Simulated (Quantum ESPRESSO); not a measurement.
# Monolayer ZrBrN: surface electronic structure, part 4 of 7

Aim: the bands that angle-resolved photoemission would see on monolayer ZrBrN, and the vacuum level.

Quantum ESPRESSO 7.5; DFT, PBEsol, plane waves, ultrasoft GBRV pseudopotentials, scalar-relativistic.

So far, gap on the k-mesh (eV): step 2 (the crystal that the slab is cut from) 1.54.

### 6. Projected DOS and spectra

projwfc.x splits the states by atom and shell, which the spectra need, since each shell has its own cross section.

The input, projwfc.in:

```
&projwfc
  prefix = 'pes'
  outdir = './tmp'
  filpdos = 'pes'
  ngauss = 0
  degauss = 0.00882
  DeltaE = 0.05
  Emin = -30.11
  Emax = 11.89
/
```

The run is started by

```console
OMP_NUM_THREADS=1 mpirun -n 4 projwfc.x -in projwfc.in > projwfc.out
```

The log of the run:

```text
[banner, memory and clock lines left out]
Program PROJWFC v.7.5 starts

          URL

     ./tmp/pes.save/

     IMPORTANT: XC functional enforced from input :
     Exchange-correlation= PBESOL
                           (   1   4  10   8   0   0   0)
     Any further DFT definition will be discarded
     Please, verify this is what you really want

     negative rho (up, down):  1.279E-01 0.000E+00

     Gaussian broadening (read from input): ngauss,degauss=   0    0.008820

     Calling projwave ....
     one sub-group per band group will be used

     linear algebra parallelized on   4 procs

  Problem Sizes
  natomwfc =           42
  nx       =           21
  nbnd     =           33
  nkstot   =           20
  npwx     =         2230
  nkb      =           88

     Atomic states used for projection
     (read from pseudopotential files):

     state #   1: atom   1 (Br ), wfc  1 (l=0 m= 1)
     state #   2: atom   1 (Br ), wfc  2 (l=1 m= 1)
     state #   3: atom   1 (Br ), wfc  2 (l=1 m= 2)
     state #   4: atom   1 (Br ), wfc  2 (l=1 m= 3)
     state #   5: atom   2 (Zr ), wfc  1 (l=0 m= 1)
     state #   6: atom   2 (Zr ), wfc  2 (l=1 m= 1)
     state #   7: atom   2 (Zr ), wfc  2 (l=1 m= 2)
     state #   8: atom   2 (Zr ), wfc  2 (l=1 m= 3)
     state #   9: atom   2 (Zr ), wfc  3 (l=2 m= 1)
     state #  10: atom   2 (Zr ), wfc  3 (l=2 m= 2)
     state #  11: atom   2 (Zr ), wfc  3 (l=2 m= 3)
     state #  12: atom   2 (Zr ), wfc  3 (l=2 m= 4)
     state #  13: atom   2 (Zr ), wfc  3 (l=2 m= 5)
     state #  14: atom   2 (Zr ), wfc  4 (l=0 m= 1)
     state #  15: atom   2 (Zr ), wfc  5 (l=1 m= 1)
     state #  16: atom   2 (Zr ), wfc  5 (l=1 m= 2)
     state #  17: atom   2 (Zr ), wfc  5 (l=1 m= 3)
     state #  18: atom   3 (N  ), wfc  1 (l=0 m= 1)
     state #  19: atom   3 (N  ), wfc  2 (l=1 m= 1)
     state #  20: atom   3 (N  ), wfc  2 (l=1 m= 2)
     state #  21: atom   3 (N  ), wfc  2 (l=1 m= 3)
     state #  22: atom   4 (N  ), wfc  1 (l=0 m= 1)
     state #  23: atom   4 (N  ), wfc  2 (l=1 m= 1)
     state #  24: atom   4 (N  ), wfc  2 (l=1 m= 2)
     state #  25: atom   4 (N  ), wfc  2 (l=1 m= 3)
     state #  26: atom   5 (Zr ), wfc  1 (l=0 m= 1)
     state #  27: atom   5 (Zr ), wfc  2 (l=1 m= 1)
     state #  28: atom   5 (Zr ), wfc  2 (l=1 m= 2)
     state #  29: atom   5 (Zr ), wfc  2 (l=1 m= 3)
     state #  30: atom   5 (Zr ), wfc  3 (l=2 m= 1)
     state #  31: atom   5 (Zr ), wfc  3 (l=2 m= 2)
     state #  32: atom   5 (Zr ), wfc  3 (l=2 m= 3)
     state #  33: atom   5 (Zr ), wfc  3 (l=2 m= 4)
     state #  34: atom   5 (Zr ), wfc  3 (l=2 m= 5)
     state #  35: atom   5 (Zr ), wfc  4 (l=0 m= 1)
     state #  36: atom   5 (Zr ), wfc  5 (l=1 m= 1)
     state #  37: atom   5 (Zr ), wfc  5 (l=1 m= 2)
     state #  38: atom   5 (Zr ), wfc  5 (l=1 m= 3)
     state #  39: atom   6 (Br ), wfc  1 (l=0 m= 1)
     state #  40: atom   6 (Br ), wfc  2 (l=1 m= 1)
     state #  41: atom   6 (Br ), wfc  2 (l=1 m= 2)
     state #  42: atom   6 (Br ), wfc  2 (l=1 m= 3)

 k =   0.0000000000  0.0000000000  0.0000000000
==== e(   1) =   -49.14946 eV ====
     psi = 0.468*[#   5]+0.468*[#  26]+0.016*[#  15]+0.016*[#  36]+0.012*[#  14]
          +0.012*[#  35]+0.002*[#  18]+0.002*[#  22]
    |psi|^2 = 1.000
==== e(   2) =   -49.04168 eV ====
     psi = 0.459*[#   5]+0.459*[#  26]+0.018*[#  15]+0.018*[#  36]+0.015*[#  14]
          +0.015*[#  35]+0.006*[#  19]+0.006*[#  23]+0.001*[#   2]+0.001*[#  40]

    |psi|^2 = 1.000
==== e(   3) =   -27.52171 eV ====
     psi = 0.478*[#   6]+0.478*[#  27]+0.010*[#  18]+0.010*[#  22]+0.002*[#  14]
          +0.002*[#  35]+0.002*[#  15]+0.002*[#  19]+0.002*[#  23]+0.002*[#  36]
          +0.002*[#   1]+0.002*[#   2]+0.002*[#  39]+0.002*[#  40]+0.002*[#   9]
          +0.002*[#  30]
    |psi|^2 = 1.000
==== e(   4) =   -27.44689 eV ====
     psi = 0.464*[#   8]+0.464*[#  29]+0.031*[#  21]+0.031*[#  25]+0.004*[#  17]
          +0.004*[#  38]+0.001*[#  11]+0.001*[#  32]
    |psi|^2 = 1.000
==== e(   5) =   -27.27965 eV ====
     psi = 0.472*[#   7]+0.472*[#  28]+0.018*[#  20]+0.018*[#  24]+0.009*[#  16]
          +0.009*[#  37]
    |psi|^2 = 1.000
==== e(   6) =   -27.16357 eV ====
     psi = 0.489*[#   6]+0.489*[#  27]+0.004*[#  14]+0.004*[#  35]+0.002*[#   2]
          +0.002*[#  40]+0.001*[#   1]+0.001*[#  39]+0.001*[#  15]+0.001*[#  18]
          +0.001*[#  22]+0.001*[#  36]
    |psi|^2 = 1.000
==== e(   7) =   -27.03977 eV ====
     psi = 0.475*[#   8]+0.475*[#  29]+0.012*[#  17]+0.012*[#  38]+0.011*[#  21]
          +0.011*[#  25]+0.002*[#  11]+0.002*[#  32]
    |psi|^2 = 1.000
==== e(   8) =   -26.99594 eV ====
     psi = 0.480*[#   7]+0.480*[#  28]+0.015*[#  16]+0.015*[#  37]+0.004*[#  20]
          +0.004*[#  24]
    |psi|^2 = 1.000
==== e(   9) =   -15.35194 eV ====
     psi = 0.331*[#   1]+0.331*[#  39]+0.112*[#  14]+0.112*[#  35]+0.042*[#  18]
          +0.042*[#  22]+0.006*[#  15]+0.006*[#  36]+0.005*[#   5]+0.005*[#  26]
          +0.002*[#  12]+0.002*[#  33]
    |psi|^2 = 0.999
==== e(  10) =   -15.18160 eV ====
     psi = 0.371*[#   1]+0.371*[#  39]+0.085*[#  15]+0.085*[#  36]+0.016*[#  14]
          +0.016*[#  35]+0.013*[#  12]+0.013*[#  33]+0.006*[#  18]+0.006*[#  22]
          +0.005*[#   9]+0.005*[#  30]+0.003*[#   6]+0.003*[#  27]+0.001*[#   5]
          +0.001*[#  26]
    |psi|^2 = 1.000
==== e(  11) =   -14.18106 eV ====
     psi = 0.234*[#  18]+0.234*[#  22]+0.080*[#  15]+0.080*[#  36]+0.077*[#   1]
          +0.077*[#  39]+0.053*[#  14]+0.053*[#  35]+0.019*[#   9]+0.019*[#  30]
          +0.018*[#   6]+0.018*[#  27]+0.014*[#   5]+0.014*[#  26]+0.004*[#  12]
          +0.004*[#  33]
    |psi|^2 = 0.998
==== e(  12) =   -13.90886 eV ====
     psi = 0.338*[#  18]+0.338*[#  22]+0.132*[#  12]+0.132*[#  33]+0.010*[#  15]
          +0.010*[#  36]+0.009*[#   1]+0.009*[#  39]+0.007*[#   9]+0.007*[#  30]
          +0.002*[#   6]+0.002*[#  27]
    |psi|^2 = 0.998
==== e(  13) =    -5.54767 eV ====
     psi = 0.198*[#  19]+0.198*[#  23]+0.142*[#   9]+0.142*[#  30]+0.082*[#   2]
          +0.082*[#  40]+0.024*[#  14]+0.024*[#  35]+0.020*[#  15]+0.020*[#  36]
          +0.016*[#  12]+0.016*[#  33]+0.010*[#   1]+0.010*[#  39]+0.005*[#   5]
          +0.005*[#  26]+0.002*[#   6]+0.002*[#  27]
    |psi|^2 = 0.998
==== e(  14) =    -4.64050 eV ====
     psi = 0.263*[#  20]+0.263*[#  24]+0.188*[#  10]+0.188*[#  31]+0.029*[#   3]
          +0.029*[#  41]+0.011*[#  16]+0.011*[#  37]+0.009*[#   7]+0.009*[#  28]

    |psi|^2 = 0.999
==== e(  15) =    -4.60868 eV ====
     psi = 0.284*[#  21]+0.284*[#  25]+0.170*[#  11]+0.170*[#  32]+0.023*[#  17]
          +0.023*[#  38]+0.020*[#   8]+0.020*[#  29]+0.003*[#   4]+0.003*[#  42]

    |psi|^2 = 0.999
[...]
+0.002*[#  40]+0.001*[#   5]+0.001*[#  26]
[...]
psi = 0.498*[#  13]+0.498*[#  34]
[...]
+0.002*[#  23]
[...]
+0.066*[#  38]+0.030*[#   4]+0.030*[#  42]
[...]
+0.005*[#   2]+0.005*[#  40]+0.003*[#   5]+0.003*[#  26]
[...]
+0.002*[#  40]+0.002*[#   1]+0.002*[#  39]
[...]
k =   0.0000000000  0.1458664497  0.0000000000
[...]
+0.001*[#  18]+0.001*[#  22]
[...]
+0.001*[#   2]+0.001*[#  40]
[...]
+0.001*[#  30]
[...]
+0.001*[#  12]+0.001*[#  33]
[...]
+0.008*[#  37]
[...]
+0.002*[#  25]+0.002*[#  40]+0.001*[#   1]+0.001*[#  39]
[...]
+0.001*[#  19]+0.001*[#  23]+0.001*[#  11]+0.001*[#  32]
[...]
+0.004*[#  24]
[...]
+0.001*[#  30]
[...]
+0.001*[#  26]
[...]
+0.001*[#  12]+0.001*[#  33]
[...]
+0.003*[#  32]+0.003*[#   6]+0.003*[#  27]
[...]
+0.003*[#   4]+0.003*[#  42]+0.001*[#   8]+0.001*[#  29]
[...]
+0.001*[#  30]+0.001*[#  15]+0.001*[#  35]+0.001*[#  36]
[...]
+0.008*[#   7]+0.008*[#  28]
[...]
+0.002*[#   1]+0.002*[#  39]+0.001*[#  18]+0.001*[#  22]
[...]
+0.107*[#  41]+0.027*[#  13]+0.027*[#  34]
[...]
+0.002*[#  27]
[...]
+0.002*[#  29]+0.002*[#  32]
[...]
+0.003*[#  39]
[...]
+0.002*[#  35]
[...]
+0.003*[#   7]+0.003*[#  28]
[...]
+0.004*[#  40]+0.001*[#  15]+0.001*[#  36]
[...]
+0.003*[#  18]+0.003*[#  22]+0.003*[#   2]+0.003*[#  40]
[...]
+0.004*[#  40]+0.003*[#  15]+0.003*[#  36]
[...]
+0.002*[#  19]+0.002*[#  23]
[...]
+0.003*[#  32]+0.002*[#   5]+0.002*[#  26]
[...]
+0.002*[#  11]+0.002*[#  32]+0.001*[#   9]+0.001*[#  30]
[...]
k =   0.0000000000  0.2917328994  0.0000000000
[...]
+0.002*[#  19]+0.002*[#  23]+0.001*[#   2]+0.001*[#  40]
[...]
+0.001*[#  40]+0.001*[#  12]+0.001*[#  33]
[...]
+0.003*[#  15]+0.003*[#  36]+0.001*[#  12]+0.001*[#  33]
[...]
+0.003*[#  25]+0.003*[#  36]
[...]
+0.001*[#   5]+0.001*[#  26]
[...]
+0.005*[#   1]+0.005*[#  39]
[...]
+0.001*[#   8]+0.001*[#  29]
[...]
+0.006*[#  16]+0.006*[#  37]
[...]
+0.002*[#  14]+0.002*[#  35]+0.001*[#   2]+0.001*[#  40]
[...]
+0.002*[#   1]+0.002*[#  39]+0.001*[#  18]+0.001*[#  22]
[...]
k =   0.0000000000 -0.4375993492  0.0000000000
[...]
+0.003*[#  21]+0.003*[#  25]+0.001*[#  14]+0.001*[#  35]
[...]
+0.003*[#  21]+0.003*[#  25]+0.001*[#  14]+0.001*[#  35]
[...]
k =   0.1250000000  0.0000000000  0.0000000000
[...]
k =   0.1250000000  0.1458664497  0.0000000000
[...]
k =   0.1250000000  0.2917328994  0.0000000000
[...]
+0.001*[#  21]+0.001*[#  25]
[...]
k =   0.1250000000 -0.4375993492  0.0000000000
[...]
+0.001*[#   5]+0.001*[#  26]
[...]
+0.001*[#   5]+0.001*[#  26]
[...]
+0.002*[#  21]+0.002*[#  25]+0.001*[#  20]+0.001*[#  24]
[...]
+0.002*[#  21]+0.002*[#  25]+0.001*[#  20]+0.001*[#  24]
[...]
+0.
[... cut ...]
eV ====
[...]
+0.002*[#  29]+0.002*[#  42]
[...]
+0.001*[#   6]+0.001*[#  19]+0.001*[#  23]+0.001*[#  27]
[...]
k =   0.3750000000  0.1458664497  0.0000000000
[...]
+0.004*[#  19]+0.004*[#  23]+0.001*[#  10]+0.001*[#  31]
[...]
+0.004*[#  14]+0.004*[#  35]
[...]
+0.003*[#  11]+0.003*[#  32]+0.001*[#   5]+0.001*[#  26]
[...]
+0.001*[#  27]
[...]
+0.005*[#   5]+0.005*[#  26]
[...]
+0.002*[#   9]+0.002*[#  30]+0.001*[#  18]+0.001*[#  22]
[...]
+0.002*[#  29]+0.001*[#   1]+0.001*[#  39]
[...]
+0.002*[#  42]+0.001*[#   6]+0.001*[#  27]
[...]
+0.001*[#  35]+0.001*[#   8]+0.001*[#  29]
[...]
+0.002*[#  31]+0.001*[#  16]+0.001*[#  37]
[...]
+0.003*[#  41]+0.003*[#  16]+0.003*[#  37]
[...]
+0.003*[#  38]+0.002*[#  15]+0.002*[#  36]
[...]
+0.001*[#  22]
[...]
+0.002*[#  40]+0.001*[#  19]+0.001*[#  23]
[...]
+0.001*[#  31]+0.001*[#  15]+0.001*[#  36]
[...]
+0.001*[#  34]
[...]
+0.001*[#  15]+0.001*[#  36]+0.001*[#  13]+0.001*[#  34]
[...]
k =   0.3750000000  0.2917328994  0.0000000000
[...]
+0.004*[#  20]+0.004*[#  24]+0.001*[#  13]+0.001*[#  34]
[...]
+0.001*[#  41]
    |psi|^2 = 1.000
==== e(   3) =   -27.67971 eV ====
     psi = 0.229*[#   7]+0.229*[#  28]+0.158*[#   8]+0.158*[#  29]+0.076*[#   6]
[...]
|psi|^2 = 1.000
==== e(   4) =   -27.67137 eV ====
     psi = 0.268*[#   7]+0.268*[#  28]+0.195*[#   8]+0.195*[#  29]+0.019*[#  18]
[...]
+0.001*[#  38]+0.001*[#  40]
    |psi|^2 = 1.000
==== e(   5) =   -27.33079 eV ====
     psi = 0.334*[#   6]+0.334*[#  27]+0.089*[#   8]+0.089*[#  29]+0.056*[#   7]
[...]
+0.003*[#  19]+0.003*[#  23]+0.002*[#  13]+0.002*[#  34]+0.002*[#   3]
          +0.002*[#  41]
    |psi|^2 = 1.000
==== e(   6) =   -27.24518 eV ====
     psi = 0.404*[#   6]+0.404*[#  27]+0.049*[#   7]+0.049*[#  28]+0.028*[#   8]
          +0.028*[#  29]+0.006*[#  20]+0.006*[#  24]+0.004*[#  15]+0.004*[#  36]
          +0.003*[#  21]+0.003*[#  25]+0.002*[#   3]+0.002*[#  41]+0.001*[#  13]
          +0.001*[#  34]
    |psi|^2 = 1.000
==== e(   7) =   -27.07061 eV ====
     psi = 0.284*[#   8]+0.284*[#  29]+0.191*[#   7]+0.191*[#  28]+0.008*[#  19]
          +0.008*[#  23]+0.007*[#  17]+0.007*[#  38]+0.004*[#  16]+0.004*[#  37]
          +0.002*[#  21]+0.002*[#  25]+0.002*[#  10]+0.002*[#  31]+0.001*[#  11]
          +0.001*[#  32]
    |psi|^2 = 1.000
==== e(   8) =   -27.05468 eV ====
     psi = 0.187*[#   8]+0.187*[#  29]+0.148*[#   6]+0.148*[#  27]+0.145*[#   7]
          +0.145*[#  28]+0.005*[#  19]+0.005*[#  23]+0.004*[#  15]+0.004*[#  36]
          +0.004*[#  17]+0.004*[#  38]+0.002*[#  16]+0.002*[#  37]+0.001*[#   3]
          +0.001*[#  41]
    |psi|^2 = 1.000
==== e(   9) =   -14.85692 eV ====
     psi = 0.431*[#   1]+0.431*[#  39]+0.025*[#  10]+0.025*[#  31]+0.024*[#  16]
          +0.024*[#  37]+0.013*[#  15]+0.013*[#  36]+0.003*[#  14]+0.003*[#  35]
          +0.002*[#  18]+0.002*[#  22]
    |psi|^2 = 1.000
==== e(  10) =   -14.85157 eV ====
     psi = 0.438*[#   1]+0.438*[#  39]+0.026*[#  16]+0.026*[#  37]+0.023*[#  10]
          +0.0
```

It took 2.8 s on 4 MPI ranks of AMD EPYC 9R14 (Zen 4), shared host; 8.5 s of CPU time.

Numbers from this step:

```
zero of energy                                 : valence-band maximum
gap from the DOS mesh                          : 1.794 eV
share of occupied states in no projected shell : 0.0023 of the occupied states in the window
```

The DOS has structure finer than the step of the table below, so its rows give means over 1 eV, whole bins alone (the curve runs from -28.5 to 5.67 eV). Peaks (eV: height): total -26.6: 13.8, -26.1: 21.4, -3.5: 10.9, -1.6: 10.6; Br 4p -3.2: 3.37, -2.5: 4.91, -1.6: 7.3; N 2p -4.4: 2.13, -3.5: 4.55, -1.0: 2.53, -0.5: 1.84; Zr 4d -4.4: 1.25, -3.5: 3.31, 3.5: 5.63, 5.6: 2.00; N 2s -26.6: 0.403, -12.6: 2.79, -12.2: 2.87.

The DOS by E, zero at the valence-band maximum; means over each step; 7 of 9 lines; values in states/eV/cell:

```tsv
E (eV)	total	Br 4p	N 2p	Zr 4d	N 2s	Zr 5p	Zr 5s
-28	0	0	0	0	0	0	0
-27	3.19	0.00873	0.0447	0.0178	0.0906	0.0392	0.0141
-26	8.80	0.0250	0.168	0.0268	0.0236	0.0994	0.0229
-25	0	0	0	0	0	0	0
-24	0	0	0	0	0	0	0
-23	0	0	0	0	0	0	0
-22	0	0	0	0	0	0	0
-21	0	0	0	0	0	0	0
-20	0	0	0	0	0	0	0
-19	0	0	0	0	0	0	0
-18	0	0	0	0	0	0	0
-17	0	0	0	0	0	0	0
-16	0	0	0	0	0	0	0
-15	0.00681	1.0e-5	6.5e-6	5.0e-5	4.6e-4	3.0e-4	0.00132
-14	3.99	0.00381	0.00243	0.151	0.0458	0.385	0.150
-13	2.19	8.5e-4	0.00381	0.349	1.31	0.315	0.135
-12	1.81	0.00103	0.00474	0.251	1.15	0.333	0.0417
-11	0	0	0	0	0	0	0
-10	0	0	0	0	0	0	0
-9	0	0	0	0	0	0	0
-8	0	0	0	0	0	0	0
-7	0	0	0	0	0	0	0
-6	0	0	0	0	0	0	0
-5	0.556	0.0560	0.270	0.162	0.00126	0.0144	0.0466
-4	4.73	0.857	2.02	1.38	0.0241	0.210	0.197
-3	7.00	2.81	1.99	1.63	0.0192	0.396	0.0744
-2	6.17	3.99	1.17	0.677	0.0313	0.182	0.0614
-1	5.06	2.54	1.97	0.344	0.0190	0.119	0.0332
0	0.484	0.0456	0.372	0.0441	0.00247	0.0128	0.00209
1	1.3e-4	0	0	1.3e-4	0	0	0
2	0.204	0.00203	0.0187	0.180	1.4e-4	6.4e-4	1.4e-4
3	4.50	0.287	0.440	3.48	0.0191	0.116	0.0373
4	5.05	0.309	0.405	3.97	0.0201	0.160	0.0639
5	2.98	0.159	0.375	1.82	0.0414	0.236	0.135
```

Sums over each group's atoms; a table of it gives point samples, which can step over narrow peaks. The DOS of the group by E, zero at the valence-band maximum; 7 of 16 lines; values in states/eV:

```tsv
E (eV)	layer 1: Br 4p	other layers: Br 4p	layer 3: N 2p	inner group: N 2p	layer 2: Zr 4d	inner group: Zr 4d	layer 3: N 2s
-28	0	0	0	0	0	0	0
-26	0.0183	0.0183	0.0984	0.0984	0.0176	0.0176	0.00537
-24	0	0	0	0	0	0	0
-22	0	0	0	0	0	0	0
-20	0	0	0	0	0	0	0
-18	0	0	0	0	0	0	0
-16	0	0	0	0	0	0	0
-14	0.00370	0.00370	0.00245	0.00245	0.146	0.146	0.0333
-12	3.4e-4	3.4e-4	0.00157	0.00157	0.109	0.109	0.528
-10	0	0	0	0	0	0	0
-8	0	0	0	0	0	0	0
-6	0	0	0	0	0	0	0
-4	0.263	0.263	0.512	0.512	0.331	0.331	0.00829
-2	1.56	1.56	0.506	0.506	0.286	0.286	0.0181
0	0.00506	0.00506	0.0468	0.0468	0.00587	0.00587	8.5e-5
2	9.4e-5	9.4e-5	0.00403	0.00403	0.0465	0.0465	0
4	0.138	0.138	0.128	0.128	1.80	1.80	0.00813
```

Simulated valence spectra by photon energy, shown to 13 eV, since a deeper line would dwarf them at some energies; the 100 % can be that line's tail at the edge; this run's widths, added to any smearing of the DOS itself: Gaussian 0.6 eV, Lorentzian 0.1 eV plus 0.05 an eV of depth. Intensity against binding energy, zero at the valence-band maximum; values in % of the maximum within 13 eV:

```tsv
binding energy (eV)	21.2 eV	150 eV	1486.7 eV	9251.7 eV
-1.0	1.16	1.43	1.25	1.49
-0.5	2.07	2.57	1.86	2.08
0.0	7.36	10.3	4.28	4.26
0.5	28.0	37.2	16.8	16.2
1.0	67.7	71.6	57.1	56.5
1.5	99.5	89.2	98.4	98.3
2.0	80.4	70.1	82.6	83.0
2.5	75.1	67.5	75.5	76.0
3.0	83.1	84.6	70.7	65.6
3.5	87.0	98.1	63.3	54.0
4.0	49.1	59.9	33.3	30.1
4.5	26.5	34.9	16.6	16.4
5.0	9.06	12.1	6.18	6.56
5.5	2.88	4.09	2.62	3.23
6.0	1.56	2.52	1.84	2.59
6.5	1.04	2.00	1.56	2.43
7.0	0.755	1.80	1.44	2.46
7.5	0.578	1.77	1.42	2.60
8.0	0.459	1.86	1.47	2.84
8.5	0.374	2.08	1.59	3.20
9.0	0.312	2.46	1.78	3.71
9.5	0.264	3.08	2.08	4.44
10.0	0.226	4.15	2.57	5.52
10.5	0.197	6.19	3.43	7.23
11.0	0.172	10.9	5.22	10.3
11.5	-	25.3	10.2	17.2
12.0	-	61.5	22.3	33.1
12.5	-	89.6	33.8	54.7
```

Maxima picked by a test of local sharpness, so broad peaks and shoulders can be missing; peaks within 0.45 eV of a curve's cut are left out. Valence peaks, by row:

```tsv
photon energy (eV)	binding energy (eV)	height (% of the maximum within 13 eV)	main shell	its share (%)
21.2	3.353	90.67	Br 4p	37.59
21.2	1.553	100	Br 4p	71.66
150	26.3	70.75	Zr 4p	93.03
150	13.9	65.9	Br 4s	76.46
150	12.55	90.25	N 2s	86.89
150	3.403	100	N 2p	54.72
150	1.453	89.6	Br 4p	46.07
1487	26.25	240.8	Zr 4p	99.36
1487	13.95	71.73	Br 4s	90.62
1487	1.603	100	Br 4p	90.52
9252	26.25	339.5	Zr 4p	99.3
9252	13.95	273.4	Br 4s	97.15
9252	1.603	100	Br 4p	92.99
```

The intensity has structure finer than the step of the table below, so its rows give means over 2 eV, whole bins alone (the curve runs from -28.5 to 1.47 eV). Peaks (eV: height): Br K-beta valence -1.9: 100.0; Br K-beta valence, E along x -2.6: 91.2; Br K-beta valence, E along y -1.6: 121; Br K-beta valence, E along z -2.2: 99.5; Br L3-N1 -13.9: 99.7.

Shapes are the site's partial DOS without matrix elements, which overweights lines from ligand s bands. Table of intensity by emission energy less the core level's binding energy, zero at the valence-band maximum; means over each step; 7 of 10 lines; values in % of the unpolarised maximum:

```tsv
emission energy less the core level's binding energy (eV)	Br K-beta valence	Br K-beta valence, E along x	Br K-beta valence, E along y	Br K-beta valence, E along z	Br L3-N1	Zr L-beta2	N K
-26	0.666	0.778	0.427	0.794	0.801	1.17	2.09
-24	0.608	0.660	0.490	0.674	0.903	0.758	0.367
-22	0.634	0.650	0.582	0.670	1.32	0.732	0.121
-20	0.749	0.754	0.714	0.780	2.33	0.965	0.0785
-18	0.938	0.940	0.900	0.974	5.23	1.56	0.0718
-16	1.23	1.24	1.17	1.29	20.4	3.54	0.0837
-14	1.70	1.73	1.60	1.79	77.4	11.6	0.155
-12	2.44	2.49	2.28	2.56	22.5	15.0	0.242
-10	3.85	3.97	3.52	4.08	5.55	5.94	0.238
-8	7.11	7.50	6.19	7.65	2.48	6.42	0.488
-6	17.3	19.1	13.7	19.3	1.68	18.5	2.37
-4	54.7	61.3	42.0	60.7	2.84	77.0	55.8
-2	93.7	83.5	106	92.1	2.70	64.3	49.2
0	45.7	38.7	59.0	39.5	0.815	19.3	22.3
```

(Continued in part 5 of 7.)

[Logs are printed without paths, hosts, clocks, repeated set-up lines and the standing remarks that a program may print on its own settings, such as how far it seeks lower states.]

[Hosts, paths, dates, database ids (printed as entryN), source tags and the programs' standing remarks are cut or masked in the printed files.]

[Maps of the electrostatic potential energy from the unnamed code leave out the sawtooth potential of an applied field or a dipole correction, so their vacuum need not be flat; work functions include it.]
